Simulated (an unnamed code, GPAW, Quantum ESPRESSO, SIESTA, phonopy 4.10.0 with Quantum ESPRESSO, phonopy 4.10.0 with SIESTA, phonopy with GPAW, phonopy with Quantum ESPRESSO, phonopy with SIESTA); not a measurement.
**AlP (F-43m): phonons from several programs**

How far do programs and bases agree on the phonons of AlP (F-43m)?

Method: DFT LDA, scalar-relativistic, plane waves, PseudoDojo norm-conserving pseudopotentials (first level), in Quantum ESPRESSO 7.5.

Most raw output is cut from this account.

The database entry behind the starting cell differs from later determinations by our own check (0.1 to 0.3 % short, probably kX units), so it need not match the best structure at ambient conditions.

## (1) Set-up

The structure is cubic, space group F-43m (No. 216). The conventional cell has a = 5.451 Å, b = 5.451 Å, c = 5.451 Å, α = 90.00°, β = 90.00°, γ = 90.00°. Nearest to Al lie 4 P at 2.36 Å. Nearest to P lie 4 Al at 2.36 Å. Farther neighbours are not listed.

Structure file:

```cif
data_structure
_symmetry_space_group_name_H-M 'F-43m'
_symmetry_Int_Tables_number 216
_cell_length_a 5.4510
_cell_length_b 5.4510
_cell_length_c 5.4510
_cell_angle_alpha 90.000
_cell_angle_beta 90.000
_cell_angle_gamma 90.000
_cell_volume 161.97
loop_
_atom_site_label
_atom_site_type_symbol
_atom_site_symmetry_multiplicity
_atom_site_Wyckoff_symbol
_atom_site_fract_x
_atom_site_fract_y
_atom_site_fract_z
_atom_site_occupancy
Al1 Al 4 a 0.00000 0.00000 0.00000 1
P1 P 4 d 0.25000 0.25000 0.75000 1
```

## (2) A first look

A cheap run with smearing and empty bands tells whether the crystal has a gap, which sets the smearing width and the k meshes later on.

This step: DFT LDA, scalar-relativistic, plane waves, PAW; PAW set soft_1 (unnamed code).

input.yaml

```yaml
crystal:
  lattice:
    - [-2.7255, 0.0, 2.7255]
    - [0.0, 2.7255, 2.7255]
    - [-2.7255, 2.7255, 0.0]
  atoms:
    - { symbol: Al, position: [0.0, 0.0, 0.0] }
    - { symbol: P, position: [0.25, 0.25, 0.25] }
kpoints:
  mp_grid: { grid: [6, 6, 6] }
hamiltonian:
  xc: lda
  pseudopotentials: { kind: paw, paw: { folder: soft_1 }, xc_functional: pbe }
scf:
  occupations: { method: gaussian, width: 0.1 }
output:
  forces: true
  stress: true
  eigenvalues: true
```

Run with:

```sh
$ dft run input.yaml --threads 4 --pin off --max-ram 9216MiB --backend cpu --events-out ev --progress --plain --runs-dir out
```

Wall time 0.3 s (4 threads of Arm Neoverse V2, shared host); peak memory 0.25 GiB; 0.81 s of CPU time.

Worked out from the results:

```
pressure          : -0.7949 GPa
gap on the k-mesh : 1.432 eV
volume per atom   : 20.25 Å³
```

A gap of 1.4 eV opens on this mesh, so the crystal is taken as an insulator; the start stands at -0.79 GPa.

## (3) Relaxing the cell, Quantum ESPRESSO LDA

A level has its own equilibrium cell, which is sought here; levels that aren't relaxed below take the first one's cell. Plane waves with PseudoDojo NC potentials: the basis doesn't move with the atoms and converges with the cutoff.

This step: DFT LDA, scalar-relativistic, plane waves, PseudoDojo norm-conserving pseudopotentials (Quantum ESPRESSO 7.5).

relax.py

```python
import os
import numpy as np
from ase.io import read, write
from ase.calculators.espresso import Espresso, EspressoProfile
from ase.constraints import FixSymmetry
from ase.optimize import BFGS
from ase.filters import FrechetCellFilter

def calculator(label):
    return Espresso(profile=EspressoProfile(command='mpirun -n 4 pw.x -nk 4', pseudo_dir=os.path.abspath('pseudo')), directory=label,
                    pseudopotentials={'Al': 'Al.upf', 'P': 'P.upf'}, kpts=(8, 8, 8),
                    input_data=dict(ecutwfc=50.0, ecutrho=200.0, occupations='smearing', smearing='gaussian', degauss=0.002, conv_thr=1e-10,
                                    mixing_beta=0.7, electron_maxstep=200, tprnfor=True, tstress=True))

atoms = read('POSCAR')
atoms.set_constraint(FixSymmetry(atoms, symprec=1e-3))
atoms.calc = calculator('relax')
opt = BFGS(FrechetCellFilter(atoms), trajectory='relax.traj')
if not opt.run(fmax=0.002, steps=80):
    raise RuntimeError('relaxation not converged')
print('cell', atoms.cell.cellpar().round(4), 'volume per atom', round(atoms.get_volume() / len(atoms), 4))
```

POSCAR

```
Al P 
 1.0000000000000000
    -2.7254999999999998    0.0000000000000000    2.7254999999999998
     0.0000000000000000    2.7254999999999998    2.7254999999999998
    -2.7254999999999998    2.7254999999999998    0.0000000000000000
 Al  P  
   1   1
Direct
 -0.0000000000000000  0.0000000000000000 -0.0000000000000000
  0.2500000000000000  0.2500000000000000  0.2500000000000000
```

Run with:

```sh
$ python relax.py
```

Relaxation path:

```csv
step,energy less that of the first step (eV),volume (Å³)
1,0.0000,40.49
2,-0.0008,40.36
3,-0.0020,39.94
```

```csv
"conventional cell, symmetrised",before,after,change
a (Å),5.451,5.426,-0.5 %
b (Å),5.451,5.426,-0.5 %
c (Å),5.451,5.426,-0.5 %
volume (Å³/atom),20.25,19.97,-1.4 %
```

Final coordinates:

```
Al P
1.0
    -2.71312    0.00000    2.71312
     0.00000    2.71312    2.71312
    -2.71312    2.71312    0.00000
Al P
1 1
Direct
  0.00000 0.00000 0.00000
  0.25000 0.25000 0.25000
```

Numbers from this step:

| Quantity | Value |
| --- | --- |
| volume per atom | 19.97 Å³ |

The cutoff is raised for this step, since the stress converges more slowly than the forces and a low one would shrink the cell.

## (4) Displaced cells, Quantum ESPRESSO LDA (own cell)

Moving one atom of a 2×2×2 supercell by 0.03 Å and reading all forces gives a row of force constants; symmetry keeps the number of cells small.

forces.py

```python
import os
import numpy as np
from ase.io import read, write
from ase.calculators.espresso import Espresso, EspressoProfile
from glob import glob

def calculator(label):
    return Espresso(profile=EspressoProfile(command='mpirun -n 4 pw.x -nk 4', pseudo_dir=os.path.abspath('pseudo')), directory=label,
                    pseudopotentials={'Al': 'Al.upf', 'P': 'P.upf'}, kpts=(4, 4, 4),
                    input_data=dict(ecutwfc=36.0, ecutrho=144.0, occupations='smearing', smearing='gaussian', degauss=0.002, conv_thr=1e-10,
                                    mixing_beta=0.7, electron_maxstep=200, tprnfor=True, tstress=False))

forces = []
for name in sorted(glob('POSCAR-*')):
    atoms = read(name, format='vasp')
    atoms.calc = calculator(name.replace('POSCAR', 'disp'))
    forces.append(atoms.get_forces())
    print(name, 'energy', round(atoms.get_potential_energy(), 6), 'eV  largest force', round(float(abs(forces[-1]).max()), 5), 'eV/A', flush=True)
np.save('forces.npy', np.array(forces))
```

POSCAR

```
Al P 
 1.0000000000000000
    -2.7131200000000000    0.0000000000000000    2.7131200000000000
     0.0000000000000000    2.7131200000000000    2.7131200000000004
    -2.7131200000000000    2.7131200000000000    0.0000000000000000
 Al  P  
   1   1
Direct
 -0.0000000000000000  0.0000000000000000  0.0000000000000000
  0.2500000000000000  0.2500000000000000  0.2500000000000000
```

displace.py

```python
import phonopy
from phonopy.interface.calculator import read_crystal_structure, write_supercells_with_displacements

cell, info = read_crystal_structure('POSCAR', interface_mode='vasp')
ph = phonopy.Phonopy(cell, supercell_matrix=[2, 2, 2], primitive_matrix='P')
ph.generate_displacements(distance=0.03)
write_supercells_with_displacements('vasp', ph.supercell, ph.supercells_with_displacements)
ph.save('phonopy_disp.yaml')
print(len(ph.supercells_with_displacements), 'displaced supercells of', len(ph.supercell), 'atoms')
```

Run with:

```sh
$ python displace.py
$ python forces.py
```

The largest force component is 0.25 eV/Å. The forces are taken at 36 Ry, well under the cutoff of the relaxation, so they carry a larger basis error.

## (5) From forces to phonons, Quantum ESPRESSO LDA (own cell)

Forces over shifts give the constants, symmetry fills in the rest, and the drift of the forces is removed so that the acoustic modes vanish at Γ. Only wavevectors that fit the supercell are exact.

phonons.py

```python
import numpy as np
import phonopy

ph = phonopy.load('phonopy_disp.yaml', produce_fc=False, is_nac=False)
f = np.load('forces.npy')
ph.forces = f - f.mean(axis=1, keepdims=True)
ph.produce_force_constants()
ph.symmetrize_force_constants()
ph.run_mesh([2, 2, 2], is_gamma_center=True)
for q, w, x in zip(ph.mesh.qpoints, ph.mesh.weights, ph.mesh.frequencies):
    print('q', np.round(q, 4), 'weight', w, 'THz', np.round(x, 3))
ph.run_mesh([15, 15, 15], is_gamma_center=True)
ph.run_thermal_properties(temperatures=[100, 300], cutoff_frequency=0.05)
for t, F, S, C in zip(*ph.thermal_properties.thermal_properties):
    print(f'T {t:.0f} K  F {F:.3f} kJ/mol  S {S:.3f} J/K/mol  Cv {C:.3f} J/K/mol')
```

Run with:

```sh
$ python phonons.py
```

Numbers from this step:

```yaml
share_of_modes_beyond_3i_cm_minus1_on_the_dense_interpolated_mesh: 0
mean_frequency: 302.9 cm⁻¹
debye_temperature_second_moment: 616 K
logarithmic_mean_frequency: 262.6 cm⁻¹
lowest_frequency_on_the_path: 0 cm⁻¹
highest_optical_zone_centre_mode_no_lo_to_term: 441.3 cm⁻¹
lowest_optical_zone_centre_mode: 441.3 cm⁻¹
lowest_mode_on_the_q_mesh_acoustic_ones_at_the_zone_centre_apart: 102.5 cm⁻¹
zero_point_energy_per_atom: 56.33 meV
heat_capacity_at_300_k: 20.52 J/(mol atoms K)
vibrational_entropy_at_300_k: 21.61 J/(mol atoms K)
```

No LO-TO term; unit eigenvectors of the mass-weighted matrix. The modes at Γ (shares of kinetic energy by element, %):

```csv
mode,frequency (cm⁻¹),symmetry,Al %,P %
1,0.0,T2,47,53
2,0.0,T2,47,53
3,0.0,T2,47,53
4,441.3,T2,53,47
5,441.3,T2,53,47
6,441.3,T2,53,47
```

Displacements in mode 5 (441.3 cm⁻¹), the largest set to 1:
```
Al1  0.00 -0.77  1.00
P2   0.00  0.67 -0.87
```

Frequencies (cm⁻¹) at each irreducible wavevector; negative means imaginary. Frequencies by wavevector:

```csv
q (fractions),star,mode 1,mode 2,mode 3,mode 4,mode 5,mode 6
0 0 0,1,0,0,0,441.3,441.3,441.3
-0.5 0 0,4,102.5,102.5,336.5,403.1,428.6,428.6
-0.5 -0.5 0,3,138.3,138.3,353.6,412.6,415,415
```

Phonopy, no LO-TO term. Phonon branches along the path, in cm⁻¹:

```csv
point,branch 1,branch 2,branch 3,branch 4,branch 5,branch 6
Γ,0,0,0,441,441,441
halfway,98,98,228,430,430,441
X,138,138,354,413,415,415
halfway,136,163,348,394,416,430
U,129,204,334,375,419,439
jump to K,129,204,334,375,419,439
halfway,78,135,232,426,433,437
Γ,0,0,0,441,441,441
halfway,71,71,213,435,435,436
L,102,102,336,403,429,429
halfway,121,182,324,384,425,439
W,164,197,335,363,422,439
halfway,151,168,344,384,419,433
X,138,138,354,413,415,415
```

The phonon density of states has structure finer than the step of the table below, so its rows give means over 20 cm⁻¹, whole bins alone (the curve runs from -10 to 466 cm⁻¹). Peaks (cm⁻¹: height): Al 127.6: 0.0118, 435.7: 0.0652; P 109.7: 0.0123, 325.1: 0.0149, 435.7: 0.0507.

Phonopy on the run's constants, 19x19x19 mesh, Gaussian sigma 3.4 cm-1. Phonon density of states against wavenumber; means over each step; values in 1/cm⁻¹/cell:

```csv
wavenumber (cm⁻¹),Al,P
0,1.2e-5,1.4e-5
20,1.8e-4,2.0e-4
40,7.8e-4,8.8e-4
60,0.00177,0.00200
80,0.00373,0.00416
100,0.00833,0.00905
120,0.0110,0.0115
140,0.00914,0.00917
160,0.00524,0.00557
180,0.00475,0.00550
200,0.00476,0.00589
220,0.00133,0.00175
240,0.00107,0.00152
260,0.00147,0.00222
280,0.00200,0.00325
300,0.00292,0.00548
320,0.00449,0.0119
340,9.0e-4,0.00571
360,0.00124,5.4e-4
380,0.00974,0.00356
400,0.0100,0.00539
420,0.0279,0.0256
440,0.0369,0.0291
```

Harmonic thermodynamic functions per atom, summed by phonopy over a mesh off the zone centre; melting is ignored. Thermodynamic functions:

```csv
T (K),F_vib (meV/atom),S (J/mol-atom/K),C_V (J/mol-atom/K)
0,56.33,0,0
50,56.13,1.43,3.287
100,54.42,5.321,8.486
200,44.39,14.01,16.7
300,25.8,21.61,20.52
400,0.1,27.78,22.27
500,-31.4,32.85,23.17
600,-67.73,37.13,23.69
700,-108.2,40.81,24.01
800,-152.2,44.03,24.22
900,-199.3,46.89,24.37
1000,-249.2,49.46,24.48
```

The lowest mode on the 2×2×2 mesh, acoustic ones at Γ apart, lies at 102 cm⁻¹.

## (6) The level's own cell, SIESTA LDA DZ

A level has its own equilibrium cell, which is sought here; levels that aren't relaxed below take the first one's cell. Strictly confined atomic orbitals (DZ) keep the basis small; forces then carry an error of the basis and a ripple from the real-space grid.

This step: DFT LDA, numerical atomic orbitals (DZ), PseudoDojo norm-conserving pseudopotentials converted to PSML (SIESTA 5.4.2).

relax.py

```python
import os
import numpy as np
from ase.io import read, write
from ase.units import Rydberg
from ase.calculators.siesta import Siesta
from ase.calculators.siesta.parameters import Species
from ase.constraints import FixSymmetry
from ase.optimize import BFGS
from ase.filters import FrechetCellFilter

def calculator(label):
    return Siesta(label='siesta', directory=label, command='mpirun -n 4 siesta < PREFIX.fdf > PREFIX.out', xc='PW92', basis_set='DZ',
                  energy_shift=0.002 * Rydberg, mesh_cutoff=800 * Rydberg, spin='non-polarized', pseudo_path=os.path.abspath('pseudo'), symlink_pseudos=True,
                  species=[Species(symbol=e, basis_set='DZ', pseudopotential=e + '.psml') for e in ['Al', 'P']],
                  fdf_arguments={'kgrid.MonkhorstPack': ['8 0 0 0.0', '0 8 0 0.0', '0 0 8 0.0'], 'SCF.DM.Tolerance': 1e-6, 'MaxSCFIterations': 200, 'SCF.MustConverge': True,
                                 'ElectronicTemperature': '0.01 eV', 'SCF.Mixer.Weight': 0.2, 'SCF.Mixer.History': 8, 'Diag.ParallelOverK': True,
                                 'Grid.CellSampling': ['0.5 0.5 0.0', '0.5 0.0 0.5', '0.0 0.5 0.5']})

atoms = read('POSCAR')
atoms.set_constraint(FixSymmetry(atoms, symprec=1e-3))
atoms.calc = calculator('relax')
opt = BFGS(FrechetCellFilter(atoms), trajectory='relax.traj')
if not opt.run(fmax=0.002, steps=80):
    raise RuntimeError('relaxation not converged')
print('cell', atoms.cell.cellpar().round(4), 'volume per atom', round(atoms.get_volume() / len(atoms), 4))
```

POSCAR is that of step 4.

Run with:

```sh
$ python relax.py
```

Step by step:

```csv
step,energy less that of the first step (eV),volume (Å³)
1,0.0000,39.94
2,-0.0143,40.48
3,-0.0322,42.03
4,-0.0322,42.11
```

```csv
"conventional cell, symmetrised",before,after,change
a (Å),5.426,5.523,+1.8 %
b (Å),5.426,5.523,+1.8 %
c (Å),5.426,5.523,+1.8 %
volume (Å³/atom),19.97,21.06,+5.4 %
```

Final coordinates:

```xyz
2
Lattice="-2.7614 0.0000 2.7614 0.0000 2.7614 2.7614 -2.7614 2.7614 0.0000" Properties=species:S:1:pos:R:3 pbc="T T T"
Al    0.0000    0.0000    0.0000
P    -1.3807    1.3807    1.3807
```

Worked out from the results:

```yaml
volume_per_atom: 21.06 Å³
```

Its volume is 5.4 % above that of the first level, more than one functional should allow: the basis or the potentials of one of the two are at fault.

## (7) Forces on displaced supercells, SIESTA LDA DZ (own cell)

forces.py

```python
import os
import numpy as np
from ase.io import read, write
from ase.units import Rydberg
from ase.calculators.siesta import Siesta
from ase.calculators.siesta.parameters import Species
from glob import glob

def calculator(label):
    return Siesta(label='siesta', directory=label, command='mpirun -n 4 siesta < PREFIX.fdf > PREFIX.out', xc='PW92', basis_set='DZ',
                  energy_shift=0.002 * Rydberg, mesh_cutoff=800 * Rydberg, spin='non-polarized', pseudo_path=os.path.abspath('pseudo'), symlink_pseudos=True,
                  species=[Species(symbol=e, basis_set='DZ', pseudopotential=e + '.psml') for e in ['Al', 'P']],
                  fdf_arguments={'kgrid.MonkhorstPack': ['4 0 0 0.0', '0 4 0 0.0', '0 0 4 0.0'], 'SCF.DM.Tolerance': 1e-6, 'MaxSCFIterations': 200, 'SCF.MustConverge': True,
                                 'ElectronicTemperature': '0.01 eV', 'SCF.Mixer.Weight': 0.2, 'SCF.Mixer.History': 8, 'Diag.ParallelOverK': True,
                                 'Grid.CellSampling': ['0.5 0.5 0.0', '0.5 0.0 0.5', '0.0 0.5 0.5']})

forces = []
for name in sorted(glob('POSCAR-*')):
    atoms = read(name, format='vasp')
    atoms.calc = calculator(name.replace('POSCAR', 'disp'))
    forces.append(atoms.get_forces())
    print(name, 'energy', round(atoms.get_potential_energy(), 6), 'eV  largest force', round(float(abs(forces[-1]).max()), 5), 'eV/A', flush=True)
np.save('forces.npy', np.array(forces))
```

POSCAR

```
Al P 
 1.0000000000000000
    -2.7614329999999998    0.0000000000000000    2.7614329999999998
     0.0000000000000000    2.7614330000000002    2.7614329999999994
    -2.7614329999999998    2.7614330000000002    0.0000000000000000
 Al  P  
   1   1
Direct
 -0.0000000000000000  0.0000000000000000 -0.0000000000000000
  0.2500000000000000  0.2500000000000000  0.2500000000000000
```

displace.py is that of step 4.

Run with:

```sh
$ python displace.py
$ python forces.py
```

Worked out from the results:

```yaml
net_force_left_over_by_displaced_cell: 1.30e-4, 1.00e-4 eV/Å
```

The largest force component is 0.25 eV/Å.

## (8) From forces to phonons, SIESTA LDA DZ (own cell)

phonons.py is that of step 5.

Run with:

```sh
$ python phonons.py
```

Numbers from this step:

| Item | Value |
| --- | --- |
| mean frequency | 307.9 cm⁻¹ |
| Debye temperature (second moment) | 619 K |
| logarithmic mean frequency | 273.7 cm⁻¹ |
| highest optical zone-centre mode (no LO-TO term) | 432.6 cm⁻¹ |
| lowest optical zone-centre mode | 432.6 cm⁻¹ |
| lowest mode on the q mesh (acoustic ones at the zone centre apart) | 118.8 cm⁻¹ |
| zero-point energy per atom | 57.27 meV |
| heat capacity at 300 K | 20.47 J/(mol atoms K) |
| vibrational entropy at 300 K | 20.60 J/(mol atoms K) |

No LO-TO term; unit eigenvectors of the mass-weighted matrix. Modes at Γ, with each element's share of the kinetic energy:

```csv
mode,frequency (cm⁻¹),symmetry,Al %,P %
1,0.0,T2,47,53
2,0.0,T2,47,53
3,0.0,T2,47,53
4,432.6,T2,53,47
5,432.6,T2,53,47
6,432.6,T2,53,47
```

Frequencies (cm⁻¹) at each irreducible wavevector; negative means imaginary. Frequencies by wavevector:

```csv
q (fractions),star,mode 1,mode 2,mode 3,mode 4,mode 5,mode 6
0 0 0,1,0,0,0,432.6,432.6,432.6
-0.5 0 0,4,118.8,118.8,341.8,407.1,424.1,424.1
-0.5 -0.5 0,3,163.4,163.4,352.2,413.3,415.3,415.3
```

Phonopy, no LO-TO term. The phonon branches at the labelled points (cm⁻¹):

```csv
point,branch 1,branch 2,branch 3,branch 4,branch 5,branch 6
Γ,0,0,0,433,433,433
halfway,115,115,229,426,426,436
X,163,163,352,413,415,415
halfway,160,184,348,396,416,429
U,151,221,336,378,418,438
jump to K,151,221,336,378,418,438
halfway,91,148,237,424,427,433
Γ,0,0,0,433,433,433
halfway,83,83,218,429,429,433
L,119,119,342,407,424,424
halfway,140,194,329,387,422,437
W,185,212,336,368,421,438
halfway,174,187,344,386,419,432
X,163,163,352,413,415,415
```

Phonopy on the run's constants, 17x17x17 mesh, Gaussian sigma 3.4 cm-1. The phonon density of states by wavenumber; read off at these points; values in 1/cm⁻¹/cell:

```csv
wavenumber (cm⁻¹),Al,P
-10.0,0,0
0.0,3.0e-5,3.6e-5
10.0,0,0
20.0,1.7e-4,1.9e-4
30.0,2.5e-4,2.9e-4
40.0,4.7e-4,5.4e-4
50.0,6.4e-4,7.3e-4
60.0,0.00121,0.00138
70.0,0.00143,0.00161
80.0,0.00216,0.00246
90.0,0.00302,0.00341
100.0,0.00367,0.00412
110.0,0.00572,0.00639
120.0,0.00852,0.00942
130.0,0.00956,0.0105
140.0,0.00984,0.0106
150.0,0.00940,0.0100
156.8,0.0107,0.0112
160.0,0.00993,0.0104
170.0,0.00754,0.00808
180.0,0.00592,0.00659
190.0,0.00427,0.00513
200.0,0.00488,0.00599
210.0,0.00557,0.00726
220.0,0.00406,0.00539
230.0,0.00165,0.00229
240.0,9.1e-4,0.00137
250.0,0.00122,0.00188
260.0,0.00129,0.00208
270.0,0.00106,0.00177
280.0,0.00185,0.00323
290.0,0.00204,0.00375
300.0,0.00276,0.00570
310.0,0.00293,0.00670
320.0,0.00381,0.0109
326.5,0.0049,0.0178
330.0,0.00402,0.0170
340.0,8.8e-4,0.00730
350.0,4.6e-5,0.00154
360.0,2.6e-5,1.8e-5
370.0,0.00306,3.9e-4
380.0,0.0109,0.00273
390.0,0.0123,0.00435
400.0,0.0128,0.00577
410.0,0.0123,0.00751
420.0,0.0465,0.0430
421.8,0.0543,0.0501
430.0,0.0569,0.0439
433.7,0.0586,0.0421
440.0,0.0237,0.0167
450.0,1.1e-4,7.9e-5
460.0,0,0
```

Harmonic thermodynamic functions per atom, summed by phonopy over a mesh off the zone centre; melting is ignored. Thermodynamic functions:

```csv
T (K),F_vib (meV/atom),S (J/mol-atom/K),C_V (J/mol-atom/K)
0,57.27,0,0
50,57.13,1.045,2.673
100,55.73,4.542,8.051
200,46.63,13.04,16.57
300,29.07,20.6,20.47
400,4.41,26.77,22.24
500,-26.03,31.84,23.15
600,-61.3,36.11,23.68
700,-100.7,39.78,24
800,-143.6,43,24.22
900,-189.7,45.87,24.37
1000,-238.6,48.44,24.47
```

The highest mode goes from 442.4 cm⁻¹ in the first level to 440.5 cm⁻¹, in a cell 5.4 % larger.

## (9) The two compared: Quantum ESPRESSO LDA PseudoDojo 36 (own cell) and SIESTA LDA DZ (own cell)

Modes are matched by rank at each shared wavevector, so modes of unlike symmetry can be paired where their order differs.

Worked out from the results:

```
root-mean-square difference             : 11.85 cm⁻¹
largest difference                      : 25.09 cm⁻¹
root-mean-square difference on the path : 10.8 cm⁻¹
largest difference on the path          : 25.1 cm⁻¹
```

The 12 of 15 modes that differ most. Frequencies side by side:

```csv
q (reciprocal lattice),mode,Quantum ESPRESSO LDA PseudoDojo 36 (own cell) (cm⁻¹),SIESTA LDA DZ (own cell) (cm⁻¹)
0 0 0,4,441.3,432.6
0 0 0,5,441.3,432.6
0 0 0,6,441.3,432.6
-0.5 0 0,1,102.5,118.8
-0.5 0 0,2,102.5,118.8
-0.5 0 0,3,336.5,341.8
-0.5 0 0,4,403.1,407.1
-0.5 0 0,5,428.6,424.1
-0.5 0 0,6,428.6,424.1
-0.5 -0.5 0,1,138.3,163.4
-0.5 -0.5 0,2,138.3,163.4
-0.5 -0.5 0,3,353.6,352.2
```

Lines: Quantum ESPRESSO LDA PseudoDojo 36 (own cell). Phonon branches along the path, in cm⁻¹:

(Unchanged from step 5.)

The same for SIESTA LDA DZ (own cell):

```csv
point,branch 1,branch 2,branch 3,branch 4,branch 5,branch 6
Γ,0,0,0,433,433,433
X,163,163,352,413,415,415
U,151,221,336,378,418,438
K,151,221,336,378,418,438
Γ,0,0,0,433,433,433
L,119,119,342,407,424,424
W,185,212,336,368,421,438
X,163,163,352,413,415,415
```

Differences on the mesh leave out the acoustic modes at Γ and count each listed wavevector once.

The largest difference on the solved modes is 25.1 cm⁻¹, 5.7 % of the first level's highest frequency, between 138 and 163 cm⁻¹ as paired by rank.

[end of part 1 of 2]

[Host names and launcher messages were left out of these logs when they were recorded.]

[Logs are printed without paths, hosts, clocks, repeated set-up lines and the standing remarks that a program may print on its own settings, such as how far it seeks lower states.]

[Hosts, paths, dates, database ids (printed as entryN), source tags and the programs' standing remarks are cut or masked in the printed files.]
